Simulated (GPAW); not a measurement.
FeHO2 (P2_1) has these O sites:
A. atom 3: 1 H at 1.00 Å, 1 H at 1.62 Å and 2 Fe at 2.01 Å (distorted tetrahedral, site symmetry 1), then 2 O at 2.62 Å and 1 O at 2.72 Å
B. atom 5: 1 Fe at 1.99 Å, 1 Fe at 2.01 Å and 2 Fe at 2.08 Å (4-fold, site symmetry 1), then 4 O at 2.69 Å and 1 O at 2.72 Å

Their O K edges were computed (GPAW, LDA + U (Fe 4 eV), full core hole (charged cell), 16-atom cell with 5.0 Å between holes, 3×3×3 k points, dipole transitions, Gaussian full width 0.9 eV up to 4 eV, rising linearly to 3.5 eV at 25 eV) and are given in random order.

On one photon-energy scale, from the lowest onset; each scaled to a mean of 1 over its first 20 eV.

| E (eV) | spectrum 1 | spectrum 2 |
| --- | --- | --- |
| -2.0 | 0.00 | 0.00 |
| -1.5 | 0.00 | 0.00 |
| -1.0 | 0.00 | 0.00 |
| -0.5 | 0.08 | 0.00 |
| 0.0 | 0.53 | 0.00 |
| 0.5 | 1.03 | 0.03 |
| 1.0 | 1.14 | 0.21 |
| 1.5 | 1.47 | 0.45 |
| 2.0 | 1.09 | 0.61 |
| 2.5 | 0.37 | 0.75 |
| 3.0 | 0.04 | 0.38 |
| 3.5 | 0.04 | 0.13 |
| 4.0 | 0.12 | 0.05 |
| 4.5 | 0.23 | 0.10 |
| 5.0 | 0.34 | 0.25 |
| 5.5 | 0.44 | 0.37 |
| 6.0 | 0.68 | 0.47 |
| 6.5 | 1.10 | 0.89 |
| 7.0 | 1.51 | 1.66 |
| 7.5 | 1.78 | 2.08 |
| 8.0 | 1.93 | 2.16 |
| 8.5 | 2.13 | 2.34 |
| 9.0 | 2.35 | 2.59 |
| 9.5 | 2.44 | 2.74 |
| 10.0 | 2.34 | 2.80 |
| 10.5 | 2.07 | 2.73 |
| 11.0 | 1.78 | 2.40 |
| 11.5 | 1.54 | 1.91 |
| 12.0 | 1.36 | 1.50 |
| 12.5 | 1.18 | 1.22 |
| 13.0 | 0.99 | 1.02 |
| 13.5 | 0.83 | 0.85 |
| 14.0 | 0.73 | 0.72 |
| 14.5 | 0.68 | 0.63 |
| 15.0 | 0.66 | 0.58 |
| 15.5 | 0.65 | 0.55 |
| 16.0 | 0.64 | 0.53 |
| 16.5 | 0.61 | 0.51 |
| 17.0 | 0.56 | 0.50 |
| 17.5 | 0.52 | 0.48 |
| 18.0 | 0.50 | 0.46 |
| 18.5 | 0.48 | 0.43 |
| 19.0 | 0.49 | 0.41 |
| 19.5 | 0.49 | 0.40 |
| 20.0 | 0.51 | 0.41 |
| 20.5 | 0.52 | 0.44 |
| 21.0 | 0.52 | 0.47 |
| 21.5 | 0.52 | 0.51 |
| 22.0 | 0.50 | 0.54 |
| 22.5 | 0.48 | 0.57 |
| 23.0 | 0.47 | 0.59 |
| 23.5 | 0.47 | 0.60 |
| 24.0 | 0.49 | 0.61 |
| 24.5 | 0.52 | 0.62 |
| 25.0 | 0.57 | 0.62 |
| 25.5 | 0.61 | 0.62 |
| 26.0 | 0.65 | 0.62 |
| 26.5 | 0.70 | 0.61 |
| 27.0 | 0.74 | 0.61 |
| 27.5 | 0.79 | 0.61 |
| 28.0 | 0.85 | 0.63 |
| 28.5 | 0.92 | 0.67 |
| 29.0 | 0.98 | 0.72 |
| 29.5 | 1.04 | 0.80 |
| 30.0 | 1.09 | 0.88 |
| 30.5 | 1.12 | 0.98 |
| 31.0 | 1.13 | 1.06 |
| 31.5 | 1.13 | 1.14 |
| 32.0 | 1.11 | 1.19 |

**Question.** Which spectrum belongs to which site?

Spectrum 1 is B (onset at +0.00 eV, maxima 1.5 eV (1.47) and 9.5 eV (2.44) above its own zero). Spectrum 2 is A (onset at +1.06 eV, maxima 1.3 eV (0.76) and 9.1 eV (2.80) above its own zero).

Wall times of the underlying runs (GPAW, LDA+U, spin-polarised, FeHO2, cutoff 500 eV), all on 4 MPI ranks of Intel Xeon Platinum 8375C at 2.90GHz (Ice Lake), shared host:

| run | atoms | k-mesh | spectrum's k-mesh | empty bands | core hole | runs | wall time |
| --- | --- | --- | --- | --- | --- | --- | --- |
| SCF | 8 | 6×4×3 | – | – | – | 1 | 34 s |
| core-level spectrum | 16 | 3×3×2 | 3×3×3 | 111 | FCH | 2 | 2.2 to 2.5 min each |

[Hosts, paths, dates, database ids (printed as entryN), source tags and the programs' standing remarks are cut or masked in the printed files.]

[Lists of maxima count a maximum above −3 eV only where it reaches 4 % of the highest in the window and stands out from its surroundings by 2 % of it (1.5 % where it reaches 55 %); shoulders and weaker maxima are passed over, and of the rest the first, up to two pre-edge ones and the few strongest are named.]
